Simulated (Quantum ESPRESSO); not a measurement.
# Band extrema and thermoelectric coefficients of SiO2, part 2 of 7

Wanted: the gap, valleys, effective masses and constant-relaxation-time transport of SiO2.

Quantum ESPRESSO 7.5; DFT PBEsol, scalar-relativistic, plane waves, GBRV ultrasoft pseudopotentials.

So far, gap on the ground-state mesh (eV): step 2 (a first look on a coarse mesh) 5.63.

## Step 3: Relaxation

Gaps and masses hang on the geometry, which is therefore relaxed at this level first.

File relax.in:

```
&control
   calculation = 'vc-relax'
   prefix = 'x'
   outdir = './tmp'
   pseudo_dir = './pseudo'
   tprnfor = .true.
   tstress = .true.
   forc_conv_thr = 2.0d-05
   etot_conv_thr = 1.0d-07
   nstep = 40
/
&system
   ibrav = 0
   nat = 12
   ntyp = 2
   ecutwfc = 45.0
   ecutrho = 270.0
   occupations = 'fixed'
   nbnd = 34
/
&electrons
   conv_thr = 1.0d-11
   mixing_beta = 0.7
   electron_maxstep = 100
/
&ions
/
&cell
   press_conv_thr = 0.1
/
ATOMIC_SPECIES
 Si     28.0850  Si.upf
 O      15.9990  O.upf
CELL_PARAMETERS angstrom
     4.932900000    0.000000000    0.000000000
     0.000000000    4.932900000    0.000000000
     0.000000000    0.000000000    6.464500000
ATOMIC_POSITIONS crystal
 Si     0.817705000   0.817705000   0.500000000
 Si     0.682295000   0.317705000   0.250000000
 Si     0.182295000   0.182295000   0.000000000
 Si     0.317705000   0.682295000   0.750000000
 O      0.268340000   0.364570000   0.801930000
 O      0.135430000   0.768340000   0.551930000
 O      0.731660000   0.635430000   0.301930000
 O      0.864570000   0.231660000   0.051930000
 O      0.768340000   0.135430000   0.448070000
 O      0.635430000   0.731660000   0.698070000
 O      0.231660000   0.864570000   0.948070000
 O      0.364570000   0.268340000   0.198070000
K_POINTS automatic
 4 4 4 0 0 0
```

Started as:

```
$ OMP_NUM_THREADS=1 mpirun -n 4 pw.x -nk 4 -in relax.in > relax.out
```

What it wrote:

```text
[banner, memory and clock lines left out]
Program PWSCF v.7.5

     Message from routine setup:
     using ibrav=0 with symmetry is DISCOURAGED, use correct ibrav instead

     G-vector sticks info

     bravais-lattice index     =            0
     lattice parameter (alat)  =       9.3218  a.u.
     unit-cell volume          =    1061.5395 (a.u.)^3
     number of atoms/cell      =           12
     number of atomic types    =            2
     number of electrons       =        64.00
     number of Kohn-Sham states=           34
     kinetic-energy cutoff     =      45.0000  Ry
     charge density cutoff     =     270.0000  Ry
     scf convergence threshold =      1.0E-11
     mixing beta               =       0.7000
     number of iterations used =            8  plain     mixing
     energy convergence thresh.=      1.0E-07
     force convergence thresh. =      2.0E-05
     press convergence thresh. =      1.0E-01
     Exchange-correlation= SLA  PW   PSX  PSC
                           (   1   4  10   8   0   0   0)
     nstep                     =           40

     celldm(1)=   9.321830  celldm(2)=   0.000000  celldm(3)=   0.000000
     celldm(4)=   0.000000  celldm(5)=   0.000000  celldm(6)=   0.000000

     crystal axes: (cart. coord. in units of alat)
               a(1) = (   1.000000   0.000000   0.000000 )
               a(2) = (   0.000000   1.000000   0.000000 )
               a(3) = (   0.000000   0.000000   1.310487 )

     reciprocal axes: (cart. coord. in units 2 pi/alat)
               b(1) = (  1.000000  0.000000  0.000000 )
               b(2) = (  0.000000  1.000000  0.000000 )
               b(3) = (  0.000000  0.000000  0.763075 )

     PseudoPot. # 1 for Si read from file:
     ./pseudo/Si.upf
     Pseudo is Ultrasoft + core correction, Zval =  4.0
     Using radial grid of  899 points,  6 beta functions with:
                l(1) =   0
                l(2) =   0
                l(3) =   1
                l(4) =   1
                l(5) =   2
                l(6) =   2
     Q(r) pseudized with  8 coefficients,  rinner =    0.900   0.900   0.900
                                                       0.900   0.900

     PseudoPot. # 2 for O  read from file:
     ./pseudo/O.upf
     Pseudo is Ultrasoft + core correction, Zval =  6.0
     Using radial grid of  737 points,  5 beta functions with:
                l(1) =   0
                l(2) =   0
                l(3) =   1
                l(4) =   1
                l(5) =   2
     Q(r) pseudized with  8 coefficients,  rinner =    0.900   0.900   0.900
                                                       0.900   0.900

     atomic species   valence    mass     pseudopotential
     Si                4.00    28.08500     Si( 1.00)
     O                 6.00    15.99900     O ( 1.00)

      8 Sym. Ops. (no inversion) found ( 6 have fractional translation)

   Cartesian axes

     site n.     atom                  positions (alat units)
         1        Si     tau(   1) = (   0.8177050   0.8177050   0.6552434  )
         2        Si     tau(   2) = (   0.6822950   0.3177050   0.3276217  )
         3        Si     tau(   3) = (   0.1822950   0.1822950   0.0000000  )
         4        Si     tau(   4) = (   0.3177050   0.6822950   0.9828650  )
         5        O      tau(   5) = (   0.2683400   0.3645700   1.0509186  )
         6        O      tau(   6) = (   0.1354300   0.7683400   0.7232969  )
         7        O      tau(   7) = (   0.7316600   0.6354300   0.3956753  )
         8        O      tau(   8) = (   0.8645700   0.2316600   0.0680536  )
         9        O      tau(   9) = (   0.7683400   0.1354300   0.5871898  )
        10        O      tau(  10) = (   0.6354300   0.7316600   0.9148115  )
        11        O      tau(  11) = (   0.2316600   0.8645700   1.2424332  )
        12        O      tau(  12) = (   0.3645700   0.2683400   0.2595681  )

     number of k points=    18
                       cart. coord. in units 2pi/alat
        k(    1) = (   0.0000000   0.0000000   0.0000000), wk =   0.0312500
        k(    2) = (   0.0000000   0.0000000   0.1907688), wk =   0.0625000
        k(    3) = (   0.0000000   0.0000000  -0.3815376), wk =   0.0312500
        k(    4) = (   0.0000000   0.2500000   0.0000000), wk =   0.1250000
        k(    5) = (   0.0000000   0.2500000   0.1907688), wk =   0.2500000
        k(    6) = (   0.0000000   0.2500000  -0.3815376), wk =   0.1250000
        k(    7) = (   0.0000000  -0.5000000   0.0000000), wk =   0.0625000
        k(    8) = (   0.0000000  -0.5000000   0.1907688), wk =   0.1250000
        k(    9) = (   0.0000000  -0.5000000  -0.3815376), wk =   0.0625000
        k(   10) = (   0.2500000   0.2500000   0.0000000), wk =   0.1250000
        k(   11) = (   0.2500000   0.2500000   0.1907688), wk =   0.2500000
        k(   12) = (   0.2500000   0.2500000  -0.3815376), wk =   0.1250000
        k(   13) = (   0.2500000  -0.5000000   0.0000000), wk =   0.1250000
        k(   14) = (   0.2500000  -0.5000000   0.1907688), wk =   0.2500000
        k(   15) = (   0.2500000  -0.5000000  -0.3815376), wk =   0.1250000
        k(   16) = (  -0.5000000  -0.5000000   0.0000000), wk =   0.0312500
[...]
Dense  grid:    79531 G-vectors     FFT dimensions: (  50,  50,  64)

     Smooth grid:    43257 G-vectors     FFT dimensions: (  40,  40,  60)

     Check: negative core charge=   -0.000002

     Initial potential from superposition of free atoms

     starting charge      63.9974, renormalised to      64.0000
     Starting wfcs are   48 randomized atomic wfcs

     per-process dynamical memory:    81.0 Mb

     Self-consistent Calculation

     iteration #  1     ecut=    45.00 Ry     beta= 0.70
     Davidson diagonalization with overlap
     ethr =  1.00E-02,  avg # of iterations =  2.0

     total energy              =    -296.12925451 Ry
     estimated scf accuracy    <       2.98411915 Ry

     iteration #  2     ecut=    45.00 Ry     beta= 0.70
     Davidson diagonalization with overlap
     ethr =  4.66E-03,  avg # of iterations =  2.1

     total energy              =    -297.14546634 Ry
     estimated scf accuracy    <       1.74285845 Ry

     iteration #  3     ecut=    45.00 Ry     beta= 0.70
     Davidson diagonalization with overlap
     ethr =  2.72E-03,  avg # of iterations =  2.0

     total energy              =    -297.37484531 Ry
     estimated scf accuracy    <       0.03096833 Ry

     iteration #  4     ecut=    45.00 Ry     beta= 0.70
     Davidson diagonalization with overlap
     ethr =  4.84E-05,  avg # of iterations =  4.9

     total energy              =    -297.39229207 Ry
[...]
3        Si     tau(   3) = (   0.2053506   0.2053506  -0.0000000  )
         4        Si     tau(   4) = (   0.3042980   0.7149991   1.0646009  )
         5        O      tau(   5) = (   0.2656402   0.4048431   1.1656102  )
         6        O      tau(   6) = (   0.1048054   0.7752888   0.8107433  )
         7        O      tau(   7) = (   0.7536568   0.6144539   0.4558763  )
         8        O      tau(   8) = (   0.9144917   0.2440083   0.1010093  )
         9        O      tau(   9) = (   0.7752888   0.1048054   0.6087247  )
        10        O      tau(  10) = (   0.6144539   0.7536568   0.9635917  )
        11        O      tau(  11) = (   0.2440083   0.9144917   1.3184586  )
        12        O      tau(  12) = (   0.4048431   0.2656402   0.2538577  )

     number of k points=    18
                       cart. coord. in units 2pi/alat
[...]
k(   11) = (   0.2452671   0.2452671   0.1761223), wk =   0.2500000
        k(   12) = (   0.2452671   0.2452671  -0.3522447), wk =   0.1250000
        k(   13) = (   0.2452671  -0.4905341   0.0000000), wk =   0.1250000
        k(   14) = (   0.2452671  -0.4905341   0.1761223), wk =   0.2500000
        k(   15) = (   0.2452671  -0.4905341  -0.3522447), wk =   0.1250000
        k(   16) = (  -0.4905341  -0.4905341   0.0000000), wk =   0.0312500
        k(   17) = (  -0.4905341  -0.4905341   0.1761223), wk =   0.0625000
        k(   18) = (  -0.4905341  -0.4905341  -0.3522447), wk =   0.0312500

     Dense  grid:    89561 G-vectors     FFT dimensions: (  50,  50,  72)

     Smooth grid:    48729 G-vectors     FFT dimensions: (  48,  48,  60)

     Check: negative core charge=   -0.000002

     Initial potential from superposition of free atoms

     starting charge      63.9974, renormalised to      64.0000
     Starting wfcs are   48 randomized atomic wfcs

     per-process dynamical memory:    91.8 Mb

     Self-consistent Calculation

[...]
total energy              =    -297.40547282 Ry
[...]
iteration # 13     ecut=    45.00 Ry     beta= 0.70
     Davidson diagonalization with overlap
     ethr =  2.69E-10,  avg # of iterations =  2.0

     total energy              =    -297.40547282 Ry
     estimated scf accuracy    <       0.00000003 Ry

     iteration # 14     ecut=    45.00 Ry     beta= 0.70
     Davidson diagonalization with overlap
     ethr =  4.97E-11,  avg # of iterations =  2.0

     total energy              =    -297.40547283 Ry
     estimated scf accuracy    <          6.7E-10 Ry

     iteration # 15     ecut=    45.00 Ry     beta= 0.70
     Davidson diagonalization with overlap
     ethr =  1.04E-12,  avg # of iterations =  4.3

     total energy              =    -297.40547283 Ry
     estimated scf accuracy    <          3.0E-10 Ry

     iteration # 16     ecut=    45.00 Ry     beta= 0.70
     Davidson diagonalization with overlap
     ethr =  4.72E-13,  avg # of iterations =  2.0

     total energy              =    -297.40547283 Ry
     estimated scf accuracy    <          7.7E-10 Ry

     iteration # 17     ecut=    45.00 Ry     beta= 0.70
     Davidson diagonalization with overlap
     ethr =  4.72E-13,  avg # of iterations =  1.2

     total energy              =    -297.40547283 Ry
     estimated scf accuracy    <          3.0E-10 Ry

     iteration # 18     ecut=    45.00 Ry     beta= 0.70
     Davidson diagonalization with overlap
     ethr =  4.72E-13,  avg # of iterations =  1.2

     total energy              =    -297.40547283 Ry
     estimated scf accuracy    <          7.8E-11 Ry

     iteration # 19     ecut=    45.00 Ry     beta= 0.70
     Davidson diagonalization with overlap
     ethr =  1.23E-13,  avg # of iterations =  2.0

     total energy              =    -297.40547283 Ry
     estimated scf accuracy    <          1.3E-13 Ry

     iteration # 20     ecut=    45.00 Ry     beta= 0.70
     Davidson diagonalization with overlap
     ethr =  1.00E-13,  avg # of iterations =  1.0

     End of self-consistent calculation

          k = 0.0000 0.0000 0.0000 (  6081 PWs)   bands (ev):

[...]
k = 0.0000 0.0000 0.1761 (  6088 PWs)   bands (ev):

[...]
k = 0.0000 0.0000-0.3522 (  6084 PWs)   bands (ev):

[...]
k = 0.0000 0.2453 0.0000 (  6098 PWs)   bands (ev):

[...]
k = 0.0000 0.2453 0.1761 (  6079 PWs)   bands (ev):

[...]
k = 0.0000 0.2453-0.3522 (  6074 PWs)   bands (ev):

[...]
k = 0.0000-0.4905 0.0000 (  6108 PWs)   bands (ev):

[...]
k = 0.0000-0.4905 0.1761 (  6106 PWs)   bands (ev):

[...]
k = 0.0000-0.4905-0.3522 (  6088 PWs)   bands (ev):

[...]
k = 0.2453 0.2453 0.0000 (  6082 PWs)   bands (ev):

[...]
k = 0.2453 0.2453 0.1761 (  6091 PWs)   bands (ev):

[...]
8.0665   9.3990

          k = 0.2453 0.2453-0.3522 (  6102 PWs)   bands (ev):

[...]
8.6798   8.6798

          k = 0.2453-0.4905 0.0000 (  6088 PWs)   bands (ev):

[...]
9.0291   9.0291

          k = 0.2453-0.4905 0.1761 (  6098 PWs)   bands (ev):

[...]
9.1524   9.1524

          k = 0.2453-0.4905-0.3522 (  6100 PWs)   bands (ev):

[...]
9.3271   9.3271

          k =-0.4905-0.4905 0.0000 (  6052 PWs)   bands (ev):

[...]
9.6353   9.6353

          k =-0.4905-0.4905 0.1761 (  6100 PWs)   bands (ev):

   -17.2944 -17.2944 -17.2836 -17.2836 -16.1751 -16.1751 -16.1678 -16.1678
    -6.4055  -6.4055  -6.3280  -6.3280  -4.0239  -4.0239  -3.9271  -3.9271
    -1.9027  -1.9027  -1.8216  -1.8216  -1.2829  -1.2829  -1.1802  -1.1802
    -0.2823  -0.2823  -0.2509  -0.2509   0.4519   0.4519   0.4935   0.4935
     9.8056   9.8056

          k =-0.4905-0.4905-0.3522 (  6120 PWs)   bands (ev):

   -17.2886 -17.2886 -17.2886 -17.2886 -16.1722 -16.1722 -16.1722 -16.1722
    -6.3586  -6.3586  -6.3586  -6.3586  -3.9955  -3.9955  -3.9955  -3.9955
    -1.8929  -1.8929  -1.8929  -1.8929  -1.1579  -1.1579  -1.1579  -1.1579
    -0.2721  -0.2721  -0.2721  -0.2721   0.4428   0.4428   0.4428   0.4428
    10.1436  10.1436

     highest occupied, lowest unoccupied level (ev):     1.0715    6.6570

!    total energy              =    -297.40547283 Ry
     estimated scf accuracy    <          4.0E-14 Ry

     The total energy is the sum of the following terms:
     one-electron contribution =    -185.85115552 Ry
     hartree contribution      =     123.46210807 Ry
     xc contribution           =     -76.21488025 Ry
     ewald contribution        =    -158.80154513 Ry

     convergence has been achieved in  20 iterations

     Forces acting on atoms (cartesian axes, Ry/au):

[...]
atom    5 type  2   force =    -0.00000865   -0.00002006    0.00002644
     atom    6 type  2   force =     0.00002006   -0.00000865    0.00002644
     atom    7 type  2   force =     0.00000865    0.00002006    0.00002644
     atom    8 type  2   force =    -0.00002006    0.00000865    0.00002644
     atom    9 type  2   force =    -0.00000865    0.00002006   -0.00002644
     atom   10 type  2   force =     0.00002006    0.00000865   -0.00002644
     atom   11 type  2   force =     0.00000865   -0.00002006   -0.00002644
     atom   12 type  2   force =    -0.00002006   -0.00000865   -0.00002644

     Total force =     0.000111     Total SCF correction =     0.000000

     Computing stress (Cartesian axis) and pressure

          total   stress  (Ry/bohr**3)                   (kbar)     P=       -0.56
  -0.00000453   0.00000000   0.00000000           -0.67        0.00        0.00
   0.00000000  -0.00000453   0.00000000            0.00       -0.67        0.00
   0.00000000   0.00000000  -0.00000230            0.00        0.00       -0.34

     XML data file, charge density, pseudopotentials, collected wavefunctions
```

Run time: 8.6 min. Hardware: 4 MPI ranks of Arm Neoverse V1, shared host; peak memory 0.22 GiB; 34 min of CPU time.

Relaxation path:

| step | energy less that of the first step (eV) | largest force (eV/Å) | volume (Å³) |
| --- | --- | --- | --- |
| 1 | 0.0000 | 0.1326 | 157.30 |
| 2 | -0.0166 | 0.2691 | 158.59 |
| 3 | -0.0298 | 0.1519 | 159.33 |
| 4 | -0.0467 | 0.1811 | 159.83 |
| 5 | -0.0650 | 0.1711 | 160.38 |
| 6 | -0.0751 | 0.1493 | 161.01 |
| 7 | -0.0836 | 0.1244 | 161.90 |
| 8 | -0.0941 | 0.0687 | 163.52 |
| 9 | -0.0998 | 0.0786 | 164.69 |
| 10 | -0.1033 | 0.1316 | 165.47 |
| 11 | -0.1082 | 0.1590 | 166.52 |
| 12 | -0.1169 | 0.1692 | 168.35 |
| 13 | -0.1287 | 0.1508 | 170.91 |
| 14 | -0.1421 | 0.0867 | 174.43 |
| 15 | -0.1492 | 0.0347 | 176.72 |
| 16 | -0.1510 | 0.0143 | 177.13 |
| 17 | -0.1512 | 0.0034 | 177.09 |
| 18 | -0.1512 | 0.0026 | 177.07 |
| 19 | -0.1512 | 0.0021 | 177.04 |
| 20 | -0.1512 | 0.0011 | 177.03 |
| 21 | -0.1512 | 0.0005 | 177.02 |
| 22 | -0.1582 | 0.0009 | 177.02 |

| conventional cell, symmetrised | before | after | change |
| --- | --- | --- | --- |
| a (Å) | 4.933 | 5.028 | +1.9 % |
| b (Å) | 4.933 | 5.028 | +1.9 % |
| c (Å) | 6.465 | 7.002 | +8.3 % |
| volume (Å³/atom) | 13.11 | 14.75 | +12.5 % |

The atoms that moved most (Å, as changes of fractional coordinates times the final cell):

| atom | dx | dy | dz | length |
| --- | --- | --- | --- | --- |
| O7 | 0.039 | -0.164 | 0.135 | 0.216 |
| O8 | 0.164 | 0.039 | 0.135 | 0.216 |
| O11 | 0.039 | 0.164 | -0.135 | 0.216 |
| O10 | -0.164 | 0.039 | -0.135 | 0.216 |
| O9 | -0.039 | -0.164 | -0.135 | 0.216 |
| O12 | 0.164 | -0.039 | -0.135 | 0.216 |
| O5 | -0.039 | 0.164 | 0.135 | 0.216 |
| O6 | -0.164 | -0.039 | 0.135 | 0.216 |

Numbers from this step:

- free energy: -4046.4076 eV
- energy per atom: -337.2006 eV
- volume per atom: 14.75 Å³
- pressure: -0.056 GPa
- gap on the ground-state mesh: 5.585 eV

The relaxation ends with a largest force of 8.8e-4 eV/Å.

(Continued in part 3 of 7.)

[Launcher and loader lines and one remark on files are left out of these logs.]

[Logs are printed without paths, hosts, clocks, repeated set-up lines and the standing remarks that a program may print on its own settings, such as how far it seeks lower states.]

[Hosts, paths, dates, database ids (printed as entryN), source tags and the programs' standing remarks are cut or masked in the printed files.]
